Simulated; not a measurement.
# Ac2O3: band edges against volume

Aim: follow the gap, extrema and masses of Ac2O3 with volume.

Method: DFT PBEsol, scalar-relativistic, plane waves, PAW.

The database entry behind the starting cell is an old determination (1949), so it need not match the best structure at ambient conditions.

## (1) Starting point

Symmetry: P-3m1, No. 164, trigonal system. Conventional cell: a = 4.080 Å, b = 4.080 Å, c = 6.300 Å, α = 90.00°, β = 90.00°, γ = 120.00°. Nearest to Ac lie 7 O at 2.49 to 2.78 Å. O has 6 Ac at 2.78 Å nearest. Nearest to O lie 4 Ac at 2.49 to 2.50 Å. Farther neighbours and most contacts between anions are not listed.

As a file:

```cif
data_structure
_symmetry_space_group_name_H-M 'P-3m1'
_symmetry_Int_Tables_number 164
_cell_length_a 4.0800
_cell_length_b 4.0800
_cell_length_c 6.3000
_cell_angle_alpha 90.000
_cell_angle_beta 90.000
_cell_angle_gamma 120.000
_cell_volume 90.82
loop_
_atom_site_label
_atom_site_type_symbol
_atom_site_symmetry_multiplicity
_atom_site_Wyckoff_symbol
_atom_site_fract_x
_atom_site_fract_y
_atom_site_fract_z
_atom_site_occupancy
Ac1 Ac 2 d 0.33333 0.66667 0.23500 1
O1 O 1 a 0.00000 0.00000 0.00000 1
O2 O 2 d 0.33333 0.66667 0.63000 1
```

## (2) The cell as tabulated

The cell keeps its given size, so that the results do not carry the functional's error in volume. The ions relax in it.

The input, input.yaml:

```yaml
crystal:
  lattice:
    - [4.08, 0.0, 0.0]
    - [-2.04, 3.533384, 0.0]
    - [0.0, 0.0, 6.3]
  atoms:
    - { symbol: Ac, position: [0.333333, 0.666667, 0.235] }
    - { symbol: Ac, position: [0.666667, 0.333333, 0.765] }
    - { symbol: O, position: [0.0, 0.0, 0.0] }
    - { symbol: O, position: [0.333333, 0.666667, 0.63] }
    - { symbol: O, position: [0.666667, 0.333333, 0.37] }
kpoints:
  mp_grid: { grid: [6, 6, 4] }
hamiltonian:
  xc: pbesol
scf:
  occupations: { method: gaussian, width: 0.02 }
output:
  forces: true
  stress: true
  eigenvalues: true
  populations: true
relax:
  adjacent_minimum: "off"
  f_tol: 0.001
  max_steps: 60
```

Started as:

```sh
> dft run input.yaml --threads 4 --pin off --max-ram 9216MiB --backend cpu --events-out ev --progress --plain --runs-dir out
```

Numbers of over 12 decimals in the logs are rounded to 6 here.

What it wrote:

```text
Warning: the atoms were moved onto the symmetric positions of the space group found under crystal.symmetry.tolerance 1.0e-5 (fractional; no operation is sought that the atoms, as they stand in a round, miss by more than twice it, and no atom is moved by as much as it), and the run uses the moved positions. Before a round's move an operation carried an atom to 4.08e-6 Å from where it should land, the largest such dist [...]
Warning: output.stress: scf.convergence.dr2_threshold = 1e-9 eV (the default of a walk held to its f_tol) is looser than the 5e-10 eV advised for a printed stress (1e-10 eV for each atom of the cell: 5). What an SCF threshold leaves in a stress goes as its square root, and in the free energy as the threshold itself, and one threshold admits the most on a small cell: [figures from the program's tests cut] Every solve  [...]
Ac: projections on atomic orbitals take those of the free atom [Xe 4f14] 5d10 5f0 6s2 6p6 6d1 7s2, of charge +0.00 (hamiltonian.pseudopotentials.projection_atoms); the dataset's partial waves leave at most 8.6e-6 of an orbital's norm unspanned inside its sphere
Engine: dft, aarch64-unknown-linux-gnu
Pseudopotentials: kind: paw
Pseudopotential: Ac, paw, valence charge 21, recommended cutoff 590 eV (normal), Ac.paw
Pseudopotential: O, paw, valence charge 6, recommended cutoff 420 eV (normal), O.paw
Functional definition: PBEsol
  exchange = pbesol_x
  correlation = pbesol_c
Crystal: 5 atoms, lattice volume = 90.822 Å³
Basis set: ecut = 590 eV, 2917 PW (Γ), exchange–correlation on 80×80×120 points (8 copies of the dense FFT grid, shifted against one another)
Bands: 36, of which v1, the nominal top of the filled ones, is band 30 counted from 1 (29 counted from 0)
Symmetry: 12 space group operations
Space group: P-3m1 (ITA 164), of the structure as read, at distance tolerance 4.5e-5 Å
k-points: 24 of 144
Non-local potential: Ac, projectors of the file, l = 0: 3, l = 1: 3, l = 2: 3, l = 3: 3
Non-local potential: O, projectors of the file, l = 0: 2, l = 1: 2, l = 2: 1
PAW form: soft (Blöchl's): semilocal exchange-correlation on the pseudo side does not see the compensation charge
PAW frozen core: Ac, regenerated for the run's functional, and the local potential with it (the file was generated under x = pbe(κ = 0.804, μ = 0.219515), c = pbe(β = 0.066725))
PAW frozen core: O, regenerated for the run's functional, and the local potential with it (the file was generated under x = pbe(κ = 0.804, μ = 0.219515), c = pbe(β = 0.066725))
PAW one-centre angular grid: Ac, 590 points (default); XC on 64 Gauss nodes
PAW one-centre angular grid: O, 110 points (default); XC on 64 Gauss nodes
Initial density: superposition of atomic densities (chi_scale 0.1, normalization cell, long waves kept (reshape's long-wave potential 0.07 eV rms))
Initial wavefunctions: pseudopotential atomic-orbital guess
Functional: x = pbesol(κ = 0.804, μ = 0.123457), c = pbesol(β = 0.046)
SCF iter   1: F=—  HF=-33410.505655 eV  |F-HF|=—  |Δ(HF+E_count)|=         —  Δρ=1.01e-1  dr2=9.33e0  ethr=3.10e-3  ⟨swp⟩=15.8  Hψ=5469  notcnv=0
preconditioner: auto → Resta (q_TF=auto, 2.546 Å⁻¹)  ε∞=4.6  [insulator: Δε(μ)=2.071 eV  Ē_g=12.335 eV  σ=0.020 eV  W_gap=1.00  n_scr=22 (ndim 8)  ℏωp=23.4 eV  f_vac=0.000  D(μ)=0.00/eV (n_scr^D=0)  ε∞_Penn≈4.6]
SCF iter   2: F=—  HF=-33408.713686 eV  |F-HF|=—  |Δ(HF+E_count)|=    1.79e0  Δρ=4.08e-2  dr2=1.82e0  ethr=3.10e-3  ⟨swp⟩=4.7  Hψ=2016  notcnv=0  defer=39
SCF iter   3: F=—  HF=-33408.380922 eV  |F-HF|=—  |Δ(HF+E_count)|=   3.33e-1  Δρ=1.84e-2  dr2=4.88e-1  ethr=3.03e-3  ⟨swp⟩=2.2  Hψ=1215  notcnv=0  defer=39
SCF iter   4: F=—  HF=-33408.260113 eV  |F-HF|=—  |Δ(HF+E_count)|=   1.21e-1  Δρ=5.92e-3  dr2=4.73e-2  ethr=8.13e-4  ⟨swp⟩=4.0  Hψ=1463  notcnv=0  defer=39
SCF iter   5: F=—  HF=-33408.259627 eV  |F-HF|=—  |Δ(HF+E_count)|=   4.86e-4  Δρ=4.65e-3  dr2=1.93e-2  ethr=7.88e-5  ⟨swp⟩=3.5  Hψ=1505  notcnv=0  defer=38
SCF iter   6: F=—  HF=-33408.258141 eV  |F-HF|=—  |Δ(HF+E_count)|=   1.49e-3  Δρ=1.13e-3  dr2=1.09e-3  ethr=3.22e-5  ⟨swp⟩=2.7  Hψ=1484  notcnv=0  defer=38
SCF iter   7: F=—  HF=-33408.259048 eV  |F-HF|=—  |Δ(HF+E_count)|=   9.07e-4  Δρ=2.32e-4  dr2=6.29e-5  ethr=1.81e-6  ⟨swp⟩=2.0  Hψ=1186  notcnv=0  defer=38
SCF iter   8: F=—  HF=-33408.259117 eV  |F-HF|=—  |Δ(HF+E_count)|=   6.94e-5  Δρ=7.11e-5  dr2=4.64e-6  ethr=1.05e-7  ⟨swp⟩=2.0  Hψ=1271  notcnv=0  defer=38
SCF iter   9: F=—  HF=-33408.259122 eV  |F-HF|=—  |Δ(HF+E_count)|=   4.99e-6  Δρ=1.65e-5  dr2=2.31e-7  ethr=7.74e-9  ⟨swp⟩=2.3  Hψ=1384  notcnv=0  defer=38
SCF iter  10: F=-33408.259122 eV  HF=-33408.259122 eV  |F-HF|=5.60e-10  |Δ(HF+E_count)|=   7.13e-8  Δρ=3.05e-6  dr2=6.08e-9  ethr=1.67e-10  ⟨swp⟩=17.0  Hψ=5575  notcnv=0
SCF 1 converged in 10 iterations: F = -33408.259122 eV  dr2 = 6.08e-9
  greatest PAW one-centre occupation: 0.994 electrons in one spin orbital (limit 2), on the Ac atom at site 1 (counted from 0), in its partial waves of l = 2
relax step   1: F+E_penalty+E_count = -33408.25912213 eV  Δ(F+E_penalty+E_count) = +0.000e0 eV  max|allowed force component| = 1.742e0 eV/Å  Δτ_max = 0.0000 Å  (10 SCF iters, dr2 threshold 1.00e-7 eV, accepted)
Initial density: handed on by an earlier stage of this run
Initial wavefunctions: those handed on with the density
iter 1 solved again at ethr=2.46e-3 eV; its pass at ethr=3.10e-3 eV (dr2=1.48e0 eV) is discarded
SCF iter   1: F=—  HF=-33408.466988 eV  |F-HF|=—  |Δ(HF+E_count)|=         —  Δρ=3.09e-2  dr2=1.53e0  ethr=2.46e-3  ⟨swp⟩=1.0  Hψ=5119  notcnv=0
preconditioner: auto → Resta (q_TF=auto, 2.546 Å⁻¹)  ε∞=4.1  [insulator: Δε(μ)=2.004 eV  Ē_g=13.280 eV  σ=0.020 eV  W_gap=1.00  n_scr=22 (ndim 8)  ℏωp=23.4 eV  f_vac=0.028  D(μ)=0.00/eV (n_scr^D=0)  ε∞_Penn≈4.1]
SCF iter   2: F=—  HF=-33408.141214 eV  |F-HF|=—  |Δ(HF+E_count)|=   3.26e-1  Δρ=1.55e-2  dr2=2.18e-1  ethr=2.46e-3  ⟨swp⟩=3.4  Hψ=1424  notcnv=0  defer=4
SCF iter   3: F=—  HF=-33408.093355 eV  |F-HF|=—  |Δ(HF+E_count)|=   4.79e-2  Δρ=8.77e-3  dr2=7.29e-2  ethr=3.64e-4  ⟨swp⟩=3.1  Hψ=1628  notcnv=0  defer=38
SCF iter   4: F=—  HF=-33408.080260 eV  |F-HF|=—  |Δ(HF+E_count)|=   1.31e-2  Δρ=2.14e-3  dr2=2.72e-3  ethr=1.21e-4  ⟨swp⟩=3.4  Hψ=1383  notcnv=0  defer=38
SCF iter   5: F=—  HF=-33408.080297 eV  |F-HF|=—  |Δ(HF+E_count)|=   3.66e-5  Δρ=8.80e-4  dr2=5.87e-4  ethr=4.53e-6  ⟨swp⟩=3.5  Hψ=1892  notcnv=0  defer=35
SCF iter   6: F=—  HF=-33408.080352 eV  |F-HF|=—  |Δ(HF+E_count)|=   5.55e-5  Δρ=3.00e-4  dr2=1.00e-4  ethr=1.67e-7  ⟨swp⟩=13.8  Hψ=5374  notcnv=0
SCF iter   7: F=-33408.080410 eV  HF=-33408.080405 eV  |F-HF|=5.15e-6  |Δ(HF+E_count)|=   5.26e-5  Δρ=6.84e-5  dr2=5.76e-6  ethr=1.67e-7  ⟨swp⟩=6.2  Hψ=3883  notcnv=0
SCF 2 converged in 7 iterations: F = -33408.080410 eV  dr2 = 5.76e-6
relax step   2: F+E_penalty+E_count = -33408.08041011 eV  Δ(F+E_penalty+E_count) = +1.787e-1 eV  max|allowed force component| = 2.890e0 eV/Å  Δτ_max = 0.1950 Å  (7 SCF iters, dr2 threshold 1.00e-4 eV, rejected (line search))
iter 1 solved again at ethr=9.90e-4 eV; its pass at ethr=3.10e-3 eV (dr2=5.94e-1 eV) is discarded
SCF iter   1: F=—  HF=-33408.592114 eV  |F-HF|=—  |Δ(HF+E_count)|=         —  Δρ=1.98e-2  dr2=5.97e-1  ethr=9.90e-4  ⟨swp⟩=1.0  Hψ=4681  notcnv=0  defer=14
preconditioner: auto → Resta (q_TF=auto, 2.546 Å⁻¹)  ε∞=4.2  [insulator: Δε(μ)=3.307 eV  Ē_g=13.014 eV  σ=0.020 eV  W_gap=1.00  n_scr=22 (ndim 8)  ℏωp=23.4 eV  f_vac=0.048  D(μ)=0.00/eV (n_scr^D=0)  ε∞_Penn≈4.2]
SCF iter   2: F=—  HF=-33408.471872 eV  |F-HF|=—  |Δ(HF+E_count)|=   1.20e-1  Δρ=9.40e-3  dr2=7.05e-2  ethr=9.90e-4  ⟨swp⟩=3.0  Hψ=1322  notcnv=0  defer=14
SCF iter   3: F=—  HF=-33408.456039 eV  |F-HF|=—  |Δ(HF+E_count)|=   1.58e-2  Δρ=4.46e-3  dr2=1.92e-2  ethr=1.17e-4  ⟨swp⟩=3.1  Hψ=1572  notcnv=0  defer=35
SCF iter   4: F=—  HF=-33408.452712 eV  |F-HF|=—  |Δ(HF+E_count)|=   3.33e-3  Δρ=1.14e-3  dr2=5.90e-4  ethr=3.20e-5  ⟨swp⟩=3.1  Hψ=1361  notcnv=0  defer=35
SCF iter   5: F=—  HF=-33408.452832 eV  |F-HF|=—  |Δ(HF+E_count)|=   1.20e-4  Δρ=4.70e-4  dr2=1.54e-4  ethr=9.84e-7  ⟨swp⟩=2.7  Hψ=1445  notcnv=0  defer=35
SCF iter   6: F=—  HF=-33408.452893 eV  |F-HF|=—  |Δ(HF+E_count)|=   6.13e-5  Δρ=1.48e-4  dr2=2.33e-5  ethr=2.57e-7  ⟨swp⟩=2.0  Hψ=1163  notcnv=0  defer=35
SCF iter   7: F=—  HF=-33408.452931 eV  |F-HF|=—  |Δ(HF+E_count)|=   3.72e-5  Δρ=3.27e-5  dr2=1.48e-6  ethr=3.88e-8  ⟨swp⟩=2.0  Hψ=1236  notcnv=0  defer=35
SCF iter   8: F=-33408.452932 eV  HF=-33408.452932 eV  |F-HF|=4.07e-8  |Δ(HF+E_count)|=   1.57e-6  Δρ=7.64e-6  dr2=7.99e-8  ethr=1.67e-10  ⟨swp⟩=13.2  Hψ=4973  notcnv=0
SCF 3 converged in 8 iterations: F = -33408.452932 eV  dr2 = 7.99e-8
relax step   3: F+E_penalty+E_count = -33408.45293219 eV  Δ(F+E_penalty+E_count) = -1.938e-1 eV  max|allowed force component| = 1.648e-1 eV/Å  Δτ_max = 0.0805 Å  (8 SCF iters, dr2 threshold 1.00e-7 eV, accepted)
[...]
relax step   4: F+E_penalty+E_count = -33408.45530701 eV  Δ(F+E_penalty+E_count) = -2.375e-3 eV  max|allowed force component| = 1.338e-1 eV/Å  Δτ_max = 0.0052 Å  (4 SCF iters, dr2 threshold 1.70e-6 eV, accepted)
[...]
relax step   5: F+E_penalty+E_count = -33408.45880978 eV  Δ(F+E_penalty+E_count) = -3.503e-3 eV  max|allowed force component| = 7.984e-3 eV/Å  Δτ_max = 0.0197 Å  (6 SCF iters, dr2 threshold 1.12e-6 eV, accepted)
[...]
relax step   6: F+E_penalty+E_count = -33408.45881902 eV  Δ(F+E_penalty+E_count) = -9.240e-6 eV  max|allowed force component| = 5.027e-4 eV/Å  Δτ_max = 0.0012 Å  (5 SCF iters, dr2 threshold 3.98e-9 eV, accepted)
iter 1 solved again at ethr=3.16e-12 eV; its pass at ethr=3.10e-3 eV (dr2=1.90e-9 eV) is discarded
SCF iter   1: F=—  HF=-33408.458815 eV  |F-HF|=—  |Δ(HF+E_count)|=         —  Δρ=1.45e-6  dr2=1.90e-9  ethr=3.16e-12  ⟨swp⟩=2.1  Hψ=2584  notcnv=0
SCF iter   2: F=-33408.458819 eV  HF=-33408.458819 eV  |F-HF|=6.77e-10  |Δ(HF+E_count)|=   4.08e-6  Δρ=8.45e-7  dr2=9.41e-10  ethr=1.67e-12  ⟨swp⟩=3.0  Hψ=3387  notcnv=0
SCF 7 converged in 2 iterations: F = -33408.458819 eV  dr2 = 9.41e-10
relax step   7: F+E_penalty+E_count = -33408.45881903 eV  Δ(F+E_penalty+E_count) = -2.256e-10 eV  max|allowed force component| = 5.133e-4 eV/Å  Δτ_max = 0.0000 Å  (2 SCF iters, accepted)
SCF converged after 2 iterations
Free energy (F): -33408.458819 eV
Harris-Foulkes:  -33408.458819 eV  (|F-HF|=6.77e-10)
Internal energy: -33408.458819 eV  (E = F + TS)
E sigma→0 (E₀):  -33408.458819 eV
Fermi energy:    13.533876 eV
--- Per-component energies (eV) ---
  E_band       = -1094.887498
  E_kinetic    = 1323.393000
  E_local      = -7016.407364  (includes V_loc(G=0)·N_el)
  E_nonlocal   = 1414.504342
  E_hartree    = 2449.104284
  E_xc         = -1450.423567
  E_vxc        = -733.727186  (∫ρ·V_xc dr)
  E_paw        = -23414.367600  (= ΣΔE_a)
  E_vpaw       = -980.861698  (= ΣTr[D̂ρ^β])
  E_aug_tail   = 0.002121  (compensation charges beyond the density's cutoff)
  E_ewald      = -6714.845517
  E_core_change = 0.581482  (= ΣΔE_core)
  E_smearing   = -0.000000  (= −TS)
  E_closure    = -0.000000  (closes the sum)
  Σ components = -33408.458819   (vs F -33408.458819, Δ=0.00e0)
--- Forces (eV/Å), atoms counted from 1 ---
  atom   1  Ac    -0.00000000     0.00000000     0.00051330
  atom   2  Ac     0.00000000    -0.00000000    -0.00051330
  atom   3  O      0.00000000    -0.00000000     0.00000000
  atom   4  O      0.00000000     0.00000000    -0.00001657
  atom   5  O      0.00000000    -0.00000000     0.00001657
  max |Σ_I F_I| component: 2.78e-17 eV/Å
--- Stress (GPa, compression-positive) ---
       -2.008768      -0.000000      -0.000000
       -0.000000      -2.008768      -0.000000
       -0.000000      -0.000000      -1.919884
  P = ⅓ Tr σ = -1.9791 GPa (-19.791 kbar)
--- Band table (eV; the first three rows and the last of 24) ---
  k-point 0: bands = [... 26 lower, 9.9313, 11.3255, 11.3255, 11.5506, 15.2585, 16.8404, 16.8404, 17.1398, ... 2 higher]
  k-point 1: bands = [... 26 lower, 10.3347, 11.1699, 11.3904, 11.3904, 15.8587, 17.0055, 17.0055, 17.3248, ... 2 higher]
  k-point 2: bands = [... 26 lower, 10.4784, 10.7959, 11.4612, 11.4612, 16.7087, 17.2030, 17.2030, 17.3645, ... 2 higher]
  k-point 23: bands = [... 26 lower, 11.4628, 11.5577, 11.5577, 11.6004, 16.1548, 17.1997, 17.6903, 17.6903, ... 2 higher]
--- Relaxed structure (7 steps of the walk, 6 accepted, 0 SCFs on fresh bases) ---
  F+E_penalty+E_count = -33408.45881903 eV   max|allowed force component| = 5.133e-4 eV/Å
  atoms:
    - { symbol: Ac, position: [0.333333, 0.666667, 0.245956] }
    - { symbol: Ac, position: [0.666667, 0.333333, 0.754044] }
    - { symbol: O, position: [0, 0, 0] }
    - { symbol: O, position: [0.333333, 0.666667, 0.643632] }
    - { symbol: O, position: [0.666667, 0.333333, 0.356368] }
--- Löwdin populations: 5 sites ---
  site symbol       q [e]
     0     Ac     20.3205
     1     Ac     20.3205
     2      O      6.5194
     3      O      6.3826
     4      O      6.3826
  spilling = 0.001243 (of n_electrons = 60.000000)
```

Run time: 17 s. Hardware: 4 threads of Arm Neoverse V1, shared host; peak memory 0.66 GiB.

Step by step:

```csv
step,energy less that of the first step (eV),largest force component (eV/Å)
1,0.0000,1.7420
2,0.1787,2.8903
3,-0.1938,0.1648
4,-0.1962,0.1338
5,-0.1997,0.0080
6,-0.1997,0.0005
7,-0.1997,0.0005
```

Relaxation step 2 was tried and not accepted.

Forces are held to the 12 operations that the run works with; a distortion that breaks them can't arise in this run.

The atoms that moved most (Å):

```csv
atom,dx,dy,dz,length
O4,0.000,0.000,0.086,0.086
O5,0.000,0.000,-0.086,0.086
Ac1,0.000,0.000,0.069,0.069
Ac2,0.000,0.000,-0.069,0.069
```

Numbers from this step:

```yaml
free_energy: -33408.4588 eV
pressure: -1.979 GPa
energy_per_atom: -6681.6918 eV
volume_per_atom: 18.16 Å³/atom
vbm_k: 0, -0.5, -0.5
cbm_k: 0, 0, 0
gap_on_the_ground_state_mesh: 3.449 eV
direct_gap_on_the_ground_state_mesh: 3.708 eV
```

The relaxation ends 40 meV an atom lower, with a largest force component of 5.1e-4 eV/Å.

## (3) Curvature at the band edges

The curvature is taken from levels at small steps around each extremum, in 13 directions and at two step lengths.

The input, input.yaml:

```yaml
crystal:
  lattice:
    - [4.0800002036, 0.0, 0.0]
    - [-2.0400001018, 3.5333838237, 0.0]
    - [0.0, 0.0, 6.3]
  atoms:
    - { symbol: Ac, position: [0.3333333333, 0.6666666667, 0.2459560905] }
    - { symbol: Ac, position: [0.6666666667, 0.3333333333, 0.7540439095] }
    - { symbol: O, position: [0.0, 0.0, 0.0] }
    - { symbol: O, position: [0.3333333333, 0.6666666667, 0.6436315944] }
    - { symbol: O, position: [0.6666666667, 0.3333333333, 0.3563684056] }
kpoints:
  mp_grid: { grid: [6, 6, 4] }
hamiltonian:
  xc: pbesol
scf:
  occupations: { method: gaussian, width: 0.01 }
  n_extra_bands: 11
output:
  eigenvalues: true
  eigenstates:
    kpoints:
      - [0.0, 0.0, 0.0]
      - [0.005194818, -0.002597409, 0.0]
      - [0.0, 0.004498844, 0.0]
      - [0.0, 0.0, 0.008021409]
      - [0.003673291, 0.001344518, 0.0]
      - [0.003673291, -0.005017808, 0.0]
      - [0.003673291, -0.001836645, 0.005671993]
      - [0.003673291, -0.001836645, -0.005671993]
      [... 257 more points cut here ...]
checkpoint:
  read: start.run
  write: ck
  compress: false
  write_wavefunctions: false
  write_every: 100000
```

What it wrote:

```text
Warning: checkpoint.read: basis.xc_grid differs: saved 2, current 1 (points along each axis for each point of the dense box; where the key is left out runs that use forces, runs that use the stress, dielectric runs by a finite field, finite-displacement phonons, runs of phonons.displacement_patterns under a GGA or a meta-GGA, phonons by method: dfpt, dielectric runs by the response, runs on support functions, runs on [...]
[...]
Crystal: 5 atoms, lattice volume = 90.822 Å³
Basis set: ecut = 590 eV, 2917 PW (Γ)
Bands: 41, of which v1, the nominal top of the filled ones, is band 30 counted from 1 (29 counted from 0)
Symmetry: 12 space group operations
[...]
k-points: 24 of 144
[...]
SCF iter   1: F=—  HF=-33408.458828 eV  |F-HF|=—  |Δ(HF+E_count)|=         —  Δρ=8.95e-7  dr2=8.53e-10  ethr=3.80e-8  ⟨swp⟩=6.4  Hψ=9186  notcnv=0
eigensolver tolerance schedule: the retry pair's looser diagonalisation over-reported the residual by 26695.52 of it (diagonalisation noise at 0.49 of the residual, at the tolerance the schedule requests for it); recorded, not acted on — ethr = c·dr2/N_el stays at c = 1.0e-1
[...]
SCF iter   2: F=-33408.458828 eV  HF=-33408.458828 eV  |F-HF|=2.26e-10  |Δ(HF+E_count)|=   3.44e-7  Δρ=6.24e-7  dr2=4.30e-10  ethr=1.42e-12  ⟨swp⟩=10.8  Hψ=4944  notcnv=0
SCF 1 converged in 2 iterations: F = -33408.458828 eV  dr2 = 4.30e-10
[...]
NSCF: frozen V_eff on 265 k-points
SCF converged after 2 iterations
Free energy (F): -33408.458828 eV
[...]
Internal energy: -33408.458828 eV  (E = F + TS)
E sigma→0 (E₀):  -33408.458828 eV
Fermi energy:    13.533844 eV
[...]
--- Band table (eV; the first three rows and the last of 24) ---
  k-point 0: bands = [... 26 lower, 9.9313, 11.3255, 11.3255, 11.5506, 15.2585, 16.8404, 16.8404, 17.1398, ... 7 higher]
  k-point 1: bands = [... 26 lower, 10.3347, 11.1699, 11.3904, 11.3904, 15.8588, 17.0055, 17.0055, 17.3248, ... 7 higher]
  k-point 2: bands = [... 26 lower, 10.4784, 10.7959, 11.4612, 11.4612, 16.7088, 17.2030, 17.2030, 17.3645, ... 7 higher]
  k-point 23: bands = [... 26 lower, 11.4628, 11.5577, 11.5577, 11.6004, 16.1549, 17.1997, 17.6903, 17.6903, ... 7 higher]
```

It took 22 s on 4 threads; peak memory 1.1 GiB; 87 s of CPU time.

This step gave:

- gap: 3.425 eV
- least direct gap at the extrema: 3.708 eV

Principal masses from central differences at 0.008 and 0.03 1/Å; none where several bands meet, where no mass tensor could be fitted or where the gap at the point is too small for a parabola. Band extrema:

```csv
band,point,k1,k2,k3,valleys in the zone,degeneracy,E - E_VBM (eV),direct gap there (eV),m1 (m_e),m2 (m_e),m3 (m_e),DOS mass of one valley (m_e),conductivity mass (m_e),non-parabolicity (1/eV)
conduction,Γ,0,0,0,1,1,3.425,3.708,0.293,0.293,0.325,0.303,0.303,-
conduction,M,0,-0.5,0,3,1,3.761,4.076,0.485,1.75,1.84,1.16,0.945,-
conduction,K,0.3333,0.3333,0,2,1,3.807,3.838,1.11,1.41,1.41,1.3,1.29,-
valence,"(0.26,0.26,-0.5)",0.2555,0.2555,-0.5,6,1,0,4.54,0.9,1.19,3.96,1.62,1.36,-
valence,L,0,-0.5,-0.5,3,1,-0.0246,4.786,1.04,1.85,5.02,2.13,1.76,-
```

Cartesian directions of the cell. Directional masses, by row:

```csv
band,point,branch from the edge,offset from the edge (eV),m along 100 (m_e),m along 010 (m_e),m along 001 (m_e),m along 110 (m_e),m along 101 (m_e),m along 011 (m_e),m along 111 (m_e)
conduction,Γ,1,0,0.293,0.293,0.325,0.293,0.308,0.308,0.303
conduction,M,1,0,1.75,1.15,0.578,1.38,0.87,1.48,1.56
conduction,K,1,0,1.41,1.41,1.11,1.41,1.24,1.24,1.29
valence,"(0.26,0.26,-0.5)",1,0,1.88,1.09,1.33,0.944,2.16,1.06,1.1
valence,L,1,0,4.96,1.77,1.06,2.64,1.75,1.51,1.98
```

The refined gap is 3.425 eV, 25 meV under the value on the ground-state mesh, which misses an extremum. Spin–orbit coupling is left out, and with these heavy atoms it can move the edges and change the masses.

(Continued in part 2 of 3.)

[Launcher and loader lines and one remark on files are left out of these logs.]

[Logs are printed without paths, hosts, clocks, repeated set-up lines and the standing remarks that a program may print on its own settings, such as how far it seeks lower states.]

[Hosts, paths, dates, database ids (printed as entryN), source tags and the programs' standing remarks are cut or masked in the printed files.]
